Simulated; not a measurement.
**Al2O3 (R-3c): Ni_Al, q = +1**

Aim: the structure, spin and electronic states of Ni_Al in Al2O3 (R-3c) with charge +1. The model is a cell of 80 host atoms with 1 Al taken out and 1 Ni put in.

Calculated with an electronic-structure code; plane-wave PAW DFT, PBEsol; relaxation and single points of a defect supercell at fixed charge in a uniform background.

### 1. The starting structure

The cell holds 80 atoms: 31 Al, 1 Ni and 48 O. Cell: a = 10.278 Å, b = 10.278 Å, c = 10.278 Å, α = 55.3°, β = 55.3°, γ = 55.3°. It derives from Al2O3 (space group R-3c). Nearest the centre at fractional (0.426, 0.426, 0.426): Ni2 at 0.00 Å, O49 at 1.86 Å, O20 at 1.86 Å, O26 at 1.86 Å, O47 at 1.97 Å, O25 at 1.97 Å, O18 at 1.97 Å, Al1 at 2.66 Å. The cell carries charge +1.

The host's dielectric constants go in as inputs: (3.29, 3.29, 3.26) for the electrons alone, (9.66, 9.66, 11.75) with the ions, from a response run on this crystal (DFPT, PBEsol) at that run's own cell.

The cell's shortest repeat is 9.5 Å.

### 2. Relaxing the atoms, PBEsol

Random displacements of about 0.05 Å break the site symmetry at the start, so that the relaxation can reach a distorted minimum if there is one. Forces are taken at one point at (¼, ¼, ¼). The cell holds 1 electron fewer than the neutral one, with a uniform background that keeps it neutral on the whole.

File qp1.relax/input.yaml:

```yaml
crystal:
  lattice:
    - [4.77330533, 2.75586912, 8.67524507]
    - [-4.77330533, 2.75586912, 8.67524507]
    - [0.0, -5.51173823, 8.67524507]
  atoms:
    - { symbol: Al, position: [0.3239766, 0.3239766, 0.3239766] }
    - { symbol: Ni, position: [0.4260234, 0.4260234, 0.4260234] }
    - { symbol: Al, position: [0.0739766, 0.0739766, 0.0739766] }
    - { symbol: Al, position: [0.1760234, 0.1760234, 0.1760234] }
    - { symbol: O, position: [0.22208415, 0.02791585, 0.375] }
    - { symbol: O, position: [0.47208415, 0.125, 0.27791585] }
    - { symbol: O, position: [0.02791585, 0.375, 0.22208415] }
    - { symbol: O, position: [0.375, 0.22208415, 0.02791585] }
    - { symbol: O, position: [0.125, 0.27791585, 0.47208415] }
    - { symbol: O, position: [0.27791585, 0.47208415, 0.125] }
    - { symbol: Al, position: [0.3239766, 0.3239766, 0.8239766] }
    - { symbol: Al, position: [0.4260234, 0.4260234, 0.9260234] }
    - { symbol: Al, position: [0.0739766, 0.0739766, 0.5739766] }
    - { symbol: Al, position: [0.1760234, 0.1760234, 0.6760234] }
    - { symbol: O, position: [0.22208415, 0.02791585, 0.875] }
    - { symbol: O, position: [0.47208415, 0.125, 0.77791585] }
    - { symbol: O, position: [0.02791585, 0.375, 0.72208415] }
    - { symbol: O, position: [0.375, 0.22208415, 0.52791585] }
    - { symbol: O, position: [0.125, 0.27791585, 0.97208415] }
    - { symbol: O, position: [0.27791585, 0.47208415, 0.625] }
    - { symbol: Al, position: [0.3239766, 0.8239766, 0.3239766] }
    - { symbol: Al, position: [0.4260234, 0.9260234, 0.4260234] }
    - { symbol: Al, position: [0.0739766, 0.5739766, 0.0739766] }
    - { symbol: Al, position: [0.1760234, 0.6760234, 0.1760234] }
    - { symbol: O, position: [0.22208415, 0.52791585, 0.375] }
    - { symbol: O, position: [0.47208415, 0.625, 0.27791585] }
    - { symbol: O, position: [0.02791585, 0.875, 0.22208415] }
    - { symbol: O, position: [0.375, 0.72208415, 0.02791585] }
    - { symbol: O, position: [0.125, 0.77791585, 0.47208415] }
    - { symbol: O, position: [0.27791585, 0.97208415, 0.125] }
    - { symbol: Al, position: [0.3239766, 0.8239766, 0.8239766] }
    - { symbol: Al, position: [0.4260234, 0.9260234, 0.9260234] }
    - { symbol: Al, position: [0.0739766, 0.5739766, 0.5739766] }
    - { symbol: Al, position: [0.1760234, 0.6760234, 0.6760234] }
    - { symbol: O, position: [0.22208415, 0.52791585, 0.875] }
    - { symbol: O, position: [0.47208415, 0.625, 0.77791585] }
    - { symbol: O, position: [0.02791585, 0.875, 0.72208415] }
    - { symbol: O, position: [0.375, 0.72208415, 0.52791585] }
    - { symbol: O, position: [0.125, 0.77791585, 0.97208415] }
    - { symbol: O, position: [0.27791585, 0.97208415, 0.625] }
    - { symbol: Al, position: [0.8239766, 0.3239766, 0.3239766] }
    - { symbol: Al, position: [0.9260234, 0.4260234, 0.4260234] }
    - { symbol: Al, position: [0.5739766, 0.0739766, 0.0739766] }
    - { symbol: Al, position: [0.6760234, 0.1760234, 0.1760234] }
    - { symbol: O, position: [0.72208415, 0.02791585, 0.375] }
    - { symbol: O, position: [0.97208415, 0.125, 0.27791585] }
    - { symbol: O, position: [0.52791585, 0.375, 0.22208415] }
    - { symbol: O, position: [0.875, 0.22208415, 0.02791585] }
    - { symbol: O, position: [0.625, 0.27791585, 0.47208415] }
    - { symbol: O, position: [0.77791585, 0.47208415, 0.125] }
    - { symbol: Al, position: [0.8239766, 0.3239766, 0.8239766] }
    - { symbol: Al, position: [0.9260234, 0.4260234, 0.9260234] }
    - { symbol: Al, position: [0.5739766, 0.0739766, 0.5739766] }
    - { symbol: Al, position: [0.6760234, 0.1760234, 0.6760234] }
    - { symbol: O, position: [0.72208415, 0.02791585, 0.875] }
    - { symbol: O, position: [0.97208415, 0.125, 0.77791585] }
    - { symbol: O, position: [0.52791585, 0.375, 0.72208415] }
    - { symbol: O, position: [0.875, 0.22208415, 0.52791585] }
    - { symbol: O, position: [0.625, 0.27791585, 0.97208415] }
    - { symbol: O, position: [0.77791585, 0.47208415, 0.625] }
    - { symbol: Al, position: [0.8239766, 0.8239766, 0.3239766] }
    - { symbol: Al, position: [0.9260234, 0.9260234, 0.4260234] }
    - { symbol: Al, position: [0.5739766, 0.5739766, 0.0739766] }
    - { symbol: Al, position: [0.6760234, 0.6760234, 0.1760234] }
    - { symbol: O, position: [0.72208415, 0.52791585, 0.375] }
    - { symbol: O, position: [0.97208415, 0.625, 0.27791585] }
    - { symbol: O, position: [0.52791585, 0.875, 0.22208415] }
    - { symbol: O, position: [0.875, 0.72208415, 0.02791585] }
    - { symbol: O, position: [0.625, 0.77791585, 0.47208415] }
    - { symbol: O, position: [0.77791585, 0.97208415, 0.125] }
    - { symbol: Al, position: [0.8239766, 0.8239766, 0.8239766] }
    - { symbol: Al, position: [0.9260234, 0.9260234, 0.9260234] }
    - { symbol: Al, position: [0.5739766, 0.5739766, 0.5739766] }
    - { symbol: Al, position: [0.6760234, 0.6760234, 0.6760234] }
    - { symbol: O, position: [0.72208415, 0.52791585, 0.875] }
    - { symbol: O, position: [0.97208415, 0.625, 0.77791585] }
    - { symbol: O, position: [0.52791585, 0.875, 0.72208415] }
    - { symbol: O, position: [0.875, 0.72208415, 0.52791585] }
    - { symbol: O, position: [0.625, 0.77791585, 0.97208415] }
    - { symbol: O, position: [0.77791585, 0.97208415, 0.625] }
  host:
    repeats: [2, 2, 2]
    atoms:
      - { symbol: Al, position: [0.6479532, 0.6479532, 0.6479532] }
      - { symbol: Al, position: [0.8520468, 0.8520468, 0.8520468] }
      # ... 8 more atoms of the perfect host
total_charge: 1
basis:
  ecutwfc: 420
  xc_grid: 2
hamiltonian:
  xc: pbesol
  pseudopotentials: { kind: paw, paw: { folder: soft_1 }, xc_functional: pbe }
kpoints:
  mp_grid: { grid: [1, 1, 1], shift: [0.25, 0.25, 0.25] }
scf:
  occupations: { method: fixed }
  max_iter: 80
output:
  forces: true
  charged_corrections:
    epsilon: [3.29, 3.29, 3.26]
    static_epsilon: [9.66, 9.66, 11.75]
    defect_position: [0.426023, 0.426023, 0.426023]
relax:
  f_tol: 0.02
  max_steps: 80
  random_displacement: { amplitude: 0.05, seed: 1793 }
checkpoint:
  write: "../qp1.relax.run"
  compress: false
  write_wavefunctions: true
  write_every: 100000
```

Started as:

```sh
dft run input.yaml --threads 4 --pin off --max-ram 15073MiB --backend cpu --events-out ev --progress --plain --runs-dir out
```

Numbers of over 12 decimals in the logs are rounded to 6 here.

Log:

```text
[... repeated set-up lines and file paths are left out, and long positions are rounded to six places ...]
Engine: dft, aarch64-unknown-linux-gnu
Pseudopotentials: kind: paw
Pseudopotential: Al, paw, valence charge 3, recommended cutoff 420 eV (normal), soft_1/Al.paw
Pseudopotential: Ni, paw, valence charge 18, recommended cutoff 420 eV (normal), soft_1/Ni.paw
Pseudopotential: O, paw, valence charge 6, recommended cutoff 420 eV (normal), soft_1/O.paw
Functional definition: PBEsol
  exchange = pbesol_x
  correlation = pbesol_c
Crystal: 80 atoms, lattice volume = 684.717 Å³
Basis set: ecut = 420 eV, 13355 PW (Γ), exchange–correlation on 144×144×144 points (8 copies of the dense FFT grid, shifted against one another)
Bands: 279, of which v1, the nominal top of the filled ones, is band 199 counted from 1 (198 counted from 0)
Symmetry: 1 space group operations
k-points: 1
Non-local potential: Al, projectors of the file, l = 0: 2, l = 1: 2, l = 2: 1
Non-local potential: Ni, projectors of the file, l = 0: 3, l = 1: 2, l = 2: 3, l = 3: 1
Non-local potential: O, projectors of the file, l = 0: 2, l = 1: 2, l = 2: 1
PAW form: soft (Blöchl's): semilocal exchange-correlation on the pseudo side does not see the compensation charge
PAW frozen core: Al, regenerated for the run's functional, and the local potential with it (the file was generated under x = pbe(κ = 0.804, μ = 0.219515), c = pbe(β = 0.066725))
PAW frozen core: Ni, regenerated for the run's functional, and the local potential with it (the file was generated under x = pbe(κ = 0.804, μ = 0.219515), c = pbe(β = 0.066725))
PAW frozen core: O, regenerated for the run's functional, and the local potential with it (the file was generated under x = pbe(κ = 0.804, μ = 0.219515), c = pbe(β = 0.066725))
PAW one-centre angular grid: Al, 110 points (default); XC on 64 Gauss nodes
PAW one-centre angular grid: Ni, 590 points (default); XC on 64 Gauss nodes
PAW one-centre angular grid: O, 110 points (default); XC on 64 Gauss nodes
Initial density: superposition of atomic densities (chi_scale 0.1, normalization cell, long waves kept (reshape's long-wave potential 0.53 eV rms))
Initial wavefunctions: pseudopotential atomic-orbital guess
Functional: x = pbesol(κ = 0.804, μ = 0.123457), c = pbesol(β = 0.046)
SCF iter   1: F=—  HF=-49162.627021 eV  |F-HF|=—  |Δ(HF+E_count)|=         —  Δρ=1.82e-1  dr2=2.46e2  ethr=3.10e-3  ⟨swp⟩=4.0  Hψ=834  notcnv=0  defer=78
preconditioner: auto → Resta (q_TF=auto, 2.492 Å⁻¹)  ε∞=3.4  [insulator: Δε(μ)=0.064 eV  Ē_g=18.251 eV  n_scr=174 (ndim 8)  ℏωp=28.0 eV  f_vac=0.000  ε∞_Penn≈3.4]
SCF iter   2: F=—  HF=-49148.099757 eV  |F-HF|=—  |Δ(HF+E_count)|=    1.45e1  Δρ=2.88e-1  dr2=5.16e2  ethr=3.10e-3  ⟨swp⟩=10.0  Hψ=1010  notcnv=0  defer=78  recentre
SCF iter   3: F=—  HF=-49127.629699 eV  |F-HF|=—  |Δ(HF+E_count)|=    2.05e1  Δρ=1.25e-1  dr2=1.16e2  ethr=3.10e-3  ⟨swp⟩=4.0  Hψ=833  notcnv=0  defer=78
SCF iter   4: F=—  HF=-49114.043127 eV  |F-HF|=—  |Δ(HF+E_count)|=    1.36e1  Δρ=4.04e-2  dr2=7.45e0  ethr=3.10e-3  ⟨swp⟩=3.0  Hψ=490  notcnv=0  defer=78
SCF iter   5: F=—  HF=-49112.429099 eV  |F-HF|=—  |Δ(HF+E_count)|=    1.61e0  Δρ=2.74e-2  dr2=2.61e0  ethr=1.87e-3  ⟨swp⟩=2.0  Hψ=289  notcnv=0  defer=78
SCF iter   6: F=—  HF=-49111.976668 eV  |F-HF|=—  |Δ(HF+E_count)|=   4.52e-1  Δρ=8.77e-3  dr2=5.04e-1  ethr=6.56e-4  ⟨swp⟩=3.0  Hψ=406  notcnv=0  defer=78
SCF iter   7: F=—  HF=-49111.990732 eV  |F-HF|=—  |Δ(HF+E_count)|=   1.41e-2  Δρ=1.01e-2  dr2=6.28e-1  ethr=1.27e-4  ⟨swp⟩=2.0  Hψ=289  notcnv=0  defer=78
SCF iter   8: F=—  HF=-49111.945700 eV  |F-HF|=—  |Δ(HF+E_count)|=   4.50e-2  Δρ=2.15e-3  dr2=4.78e-2  ethr=1.27e-4  ⟨swp⟩=3.0  Hψ=207  notcnv=0  defer=78
SCF iter   9: F=—  HF=-49111.937068 eV  |F-HF|=—  |Δ(HF+E_count)|=   8.63e-3  Δρ=1.25e-3  dr2=1.36e-2  ethr=1.20e-5  ⟨swp⟩=3.0  Hψ=404  notcnv=0  defer=78
SCF iter  10: F=—  HF=-49111.933821 eV  |F-HF|=—  |Δ(HF+E_count)|=   3.25e-3  Δρ=8.21e-4  dr2=4.12e-3  ethr=3.41e-6  ⟨swp⟩=3.0  Hψ=345  notcnv=0  defer=78
SCF iter  11: F=—  HF=-49111.933793 eV  |F-HF|=—  |Δ(HF+E_count)|=   2.80e-5  Δρ=5.67e-4  dr2=1.81e-3  ethr=1.04e-6  ⟨swp⟩=2.0  Hψ=479  notcnv=0  defer=78
SCF iter  12: F=—  HF=-49111.933590 eV  |F-HF|=—  |Δ(HF+E_count)|=   2.03e-4  Δρ=1.05e-4  dr2=6.64e-5  ethr=4.55e-7  ⟨swp⟩=2.0  Hψ=212  notcnv=0  defer=78
SCF iter  13: F=—  HF=-49111.933577 eV  |F-HF|=—  |Δ(HF+E_count)|=   1.23e-5  Δρ=4.36e-5  dr2=1.15e-5  ethr=1.67e-8  ⟨swp⟩=2.0  Hψ=370  notcnv=0  defer=78
SCF iter  14: F=-49111.933574 eV  HF=-49111.933576 eV  |F-HF|=1.86e-6  |Δ(HF+E_count)|=   1.83e-6  Δρ=2.18e-5  dr2=2.76e-6  ethr=2.51e-9  ⟨swp⟩=4.0  Hψ=699  notcnv=0
SCF 1 converged in 14 iterations: F = -49111.933574 eV  dr2 = 2.76e-6
  greatest PAW one-centre occupation: 1.000 electrons in one spin orbital (limit 2), on the Ni atom at site 1 (counted from 0), in its partial waves of l = 0
relax step   1: F+E_penalty+E_count = -49111.93357372 eV  Δ(F+E_penalty+E_count) = +0.000e0 eV  max|allowed force component| = 2.000e0 eV/Å  Δτ_max = 0.0000 Å  (14 SCF iters, dr2 threshold 1.00e-5 eV, accepted)
[... the SCF cycles and remarks between the steps are left out from here to the last step ...]
relax step   2: F+E_penalty+E_count = -49113.33766764 eV  Δ(F+E_penalty+E_count) = -1.404e0 eV  max|allowed force component| = 1.145e0 eV/Å  Δτ_max = 0.0571 Å  (7 SCF iters, dr2 threshold 1.00e-4 eV, accepted)
relax step   3: F+E_penalty+E_count = -49114.16814412 eV  Δ(F+E_penalty+E_count) = -8.305e-1 eV  max|allowed force component| = 1.425e-1 eV/Å  Δτ_max = 0.0718 Å  (7 SCF iters, dr2 threshold 8.19e-5 eV, accepted)
relax step   4: F+E_penalty+E_count = -49114.17695992 eV  Δ(F+E_penalty+E_count) = -8.816e-3 eV  max|allowed force component| = 4.730e-2 eV/Å  Δτ_max = 0.0115 Å  (7 SCF iters, dr2 threshold 1.27e-6 eV, accepted)
SCF iter   1: F=—  HF=-49114.177102 eV  |F-HF|=—  |Δ(HF+E_count)|=         —  Δρ=1.92e-4  dr2=2.63e-4  ethr=6.92e-7  ⟨swp⟩=4.0  Hψ=543  notcnv=0  defer=78
SCF iter   2: F=—  HF=-49114.177020 eV  |F-HF|=—  |Δ(HF+E_count)|=   8.21e-5  Δρ=1.04e-4  dr2=8.44e-5  ethr=6.60e-8  ⟨swp⟩=2.0  Hψ=485  notcnv=0  defer=76
SCF iter   3: F=—  HF=-49114.177549 eV  |F-HF|=—  |Δ(HF+E_count)|=   5.29e-4  Δρ=2.66e-4  dr2=3.58e-4  ethr=2.12e-8  ⟨swp⟩=2.0  Hψ=404  notcnv=0  defer=76
SCF iter   4: F=—  HF=-49114.177517 eV  |F-HF|=—  |Δ(HF+E_count)|=   3.27e-5  Δρ=9.94e-5  dr2=5.08e-5  ethr=2.12e-8  ⟨swp⟩=2.0  Hψ=404  notcnv=0  defer=76
SCF iter   5: F=—  HF=-49114.177511 eV  |F-HF|=—  |Δ(HF+E_count)|=   5.85e-6  Δρ=1.37e-5  dr2=1.08e-6  ethr=1.28e-8  ⟨swp⟩=2.0  Hψ=399  notcnv=0  defer=76
SCF iter   6: F=—  HF=-49114.177511 eV  |F-HF|=—  |Δ(HF+E_count)|=   1.71e-7  Δρ=6.20e-6  dr2=2.08e-7  ethr=2.71e-10  ⟨swp⟩=2.0  Hψ=315  notcnv=0  defer=76
SCF iter   7: F=-49114.177511 eV  HF=-49114.177511 eV  |F-HF|=6.98e-9  |Δ(HF+E_count)|=   3.10e-8  Δρ=1.93e-6  dr2=1.73e-8  ethr=2.51e-11  ⟨swp⟩=4.0  Hψ=706  notcnv=0
SCF 5 converged in 7 iterations: F = -49114.177511 eV  dr2 = 1.73e-8
relax step   5: F+E_penalty+E_count = -49114.17751053 eV  Δ(F+E_penalty+E_count) = -5.506e-4 eV  max|allowed force component| = 6.405e-3 eV/Å  Δτ_max = 0.0025 Å  (7 SCF iters, accepted)
NSCF: frozen V_eff on 1 k-points
the band table was solved once a step of the walk had ended and its energy, with any forces and stress, was formed, with the checks that follow a solve (1437 applications of the Hamiltonian). They found nothing against the state; [...]
SCF converged after 7 iterations
Free energy (F): -49114.177511 eV
Harris-Foulkes:  -49114.177511 eV  (|F-HF|=6.98e-9)
Internal energy: -49114.177511 eV  (E = F + TS)
E sigma→0 (E₀):  -49114.177511 eV
Fermi energy:    7.579340 eV
--- Per-component energies (eV) ---
  E_band       = -12.691445
  E_kinetic    = 9373.550870
  E_local      = -21164.178265  (includes V_loc(G=0)·N_el)
  E_nonlocal   = 2694.923988
  E_hartree    = 8693.269507
  E_xc         = -4739.900017
  E_vxc        = -5511.065397  (∫ρ·V_xc dr)
  E_paw        = -23328.516036  (= ΣΔE_a)
  E_vpaw       = -2792.492448  (= ΣTr[D̂ρ^β])
  E_aug_tail   = 0.038726  (compensation charges beyond the density's cutoff)
  E_ewald      = -20645.850703
  E_core_change = 2.484420  (= ΣΔE_core)
  E_smearing   = -0.000000  (= −TS)
  E_closure    = 0.000000  (closes the sum)
  E_deformation_potential = 18.628271  (in the stress; not in F)
  Σ components = -49114.177511   (vs F -49114.177511, Δ=0.00e0)
--- Forces (eV/Å), atoms counted from 1 ---
  atom   1  Al     0.00039565     0.00108534     0.00402083
  atom   2  Ni    -0.00008287     0.00066047     0.00640509
  [... 15 atoms left out ...]
  atom  18  O      0.00094883    -0.00102484     0.00098251
  [... 1 atom left out ...]
  atom  20  O     -0.00022959    -0.00119049    -0.00527594
  [... 4 atoms left out ...]
  atom  25  O     -0.00237188    -0.00119371    -0.00040817
  atom  26  O      0.00005955     0.00088201    -0.00386911
  [... 20 atoms left out ...]
  atom  47  O      0.00039709     0.00088466     0.00011583
  [... 1 atom left out ...]
  atom  49  O      0.00160707     0.00007156    -0.00481925
  [... 3 atoms left out ...]
  atom  53  Al     0.00089428    -0.00042966     0.00144850
  [... 9 atoms left out ...]
  atom  63  Al     0.00019606     0.00141283     0.00068576
  [... 17 atoms left out ...]
  max |Σ_I F_I| component: 4.25e-5 eV/Å
--- Charged-cell corrections in eV (Makov–Payne, q = +1.000 e, ε = [9.660, 9.660, 11.750]) ---
  F (periodic)     = -49114.177511  (uncorrected; the corrections below are reported, never added to it)
  E_corr1          = +0.228800  (monopole, q²α_M/2ε̄L, of the cell on which ε is isotropic)
  F Makov-Payne    = -49113.948711  (F + E_corr1; no measured alignment; for a localised charge, not one spread in a band: unchecked)
  no potential alignment in this run, which stands beside a crystal: run the host's input off dft write-host-input, and read the two finished runs by dft place-levels (neither reads a slab, a wire or a sheet, whose cell leaves a vacuum)
--- Band table (eV) ---
  k-point 0: bands = ["-96.0058", "-56.5079", "-56.5079", "-56.4885", [... 271 left out ...] "20.5011", "20.5562", "20.7368", "20.7596"]
--- Relaxed structure (5 steps of the walk, 5 accepted, 0 SCFs on fresh bases) ---
  F+E_penalty+E_count = -49114.17751053 eV   max|allowed force component| = 6.405e-3 eV/Å
  atoms:
    - { symbol: Al, position: [0.321078, 0.321298, 0.321206] }
    - { symbol: Ni, position: [0.421685, 0.421908, 0.421804] }
    [... 15 atoms left out ...]
    - { symbol: O, position: [0.376169, 0.222119, 0.525038] }
    [... 1 atom left out ...]
    - { symbol: O, position: [0.277416, 0.469204, 0.623476] }
    [... 4 atoms left out ...]
    - { symbol: O, position: [0.221911, 0.525147, 0.376283] }
    - { symbol: O, position: [0.468960, 0.623587, 0.277534] }
    [... 20 atoms left out ...]
    - { symbol: O, position: [0.524928, 0.376391, 0.222018] }
    [... 1 atom left out ...]
    - { symbol: O, position: [0.623356, 0.277647, 0.469087] }
    [... 3 atoms left out ...]
    - { symbol: Al, position: [0.576048, 0.072081, 0.574628] }
    [... 9 atoms left out ...]
    - { symbol: Al, position: [0.574512, 0.576271, 0.071983] }
    [... 17 atoms left out ...]
```

The job ended after 63 s (4 threads of Arm Neoverse V1, shared host; peak memory 1.4 GiB; 3.9 min of CPU time).

Relaxation path:

| step | energy less that of the first step (eV) | largest force component (eV/Å) |
| --- | --- | --- |
| 1 | 0.0000 | 2.0004 |
| 2 | -1.4041 | 1.1445 |
| 3 | -2.2346 | 0.1425 |
| 4 | -2.2434 | 0.0473 |
| 5 | -2.2439 | 0.0064 |

The atoms that moved most (Å, from the sites as typed, ahead of the random displacement, the mean shift of all atoms taken out):

| atom | dx | dy | dz | length |
| --- | --- | --- | --- | --- |
| Ni2 | 0.000 | 0.000 | -0.103 | 0.103 |
| Al1 | 0.000 | 0.000 | -0.065 | 0.065 |
| Al44 | 0.038 | -0.010 | -0.008 | 0.040 |
| Al24 | -0.011 | 0.038 | -0.008 | 0.040 |
| Al14 | -0.027 | -0.028 | -0.008 | 0.040 |
| O26 | -0.007 | -0.010 | -0.035 | 0.038 |
| O49 | -0.006 | 0.011 | -0.035 | 0.037 |
| O20 | 0.012 | -0.001 | -0.035 | 0.037 |

The largest force component ends at 0.0064 eV/Å, within the tolerance of 0.02 eV/Å. The energy fell by 2.24 eV, counted from the randomly displaced start.

Neighbours of Ni2 at the end:

| atom | distance (Å) |
| --- | --- |
| O49 | 1.887 |
| O26 | 1.887 |
| O20 | 1.887 |
| O25 | 1.900 |
| O47 | 1.900 |
| O18 | 1.900 |
| Al1 | 2.618 |
| Al63 | 2.799 |
| Al53 | 2.799 |
| Al33 | 2.799 |

[end of part 1 of 2]

[Logs are printed without paths, hosts, clocks, repeated set-up lines and the standing remarks that a program may print on its own settings, such as how far it seeks lower states.]

[Hosts, paths, dates, database ids (printed as entryN), source tags and the programs' standing remarks are cut or masked in the printed files.]

[A defect's name tells the site on which it was built; relaxed atoms can leave that site.]

[For some hosts the program warned that the k-mesh of the response run may be too coarse for force constants and the static dielectric constant; such warnings are not shown here.]
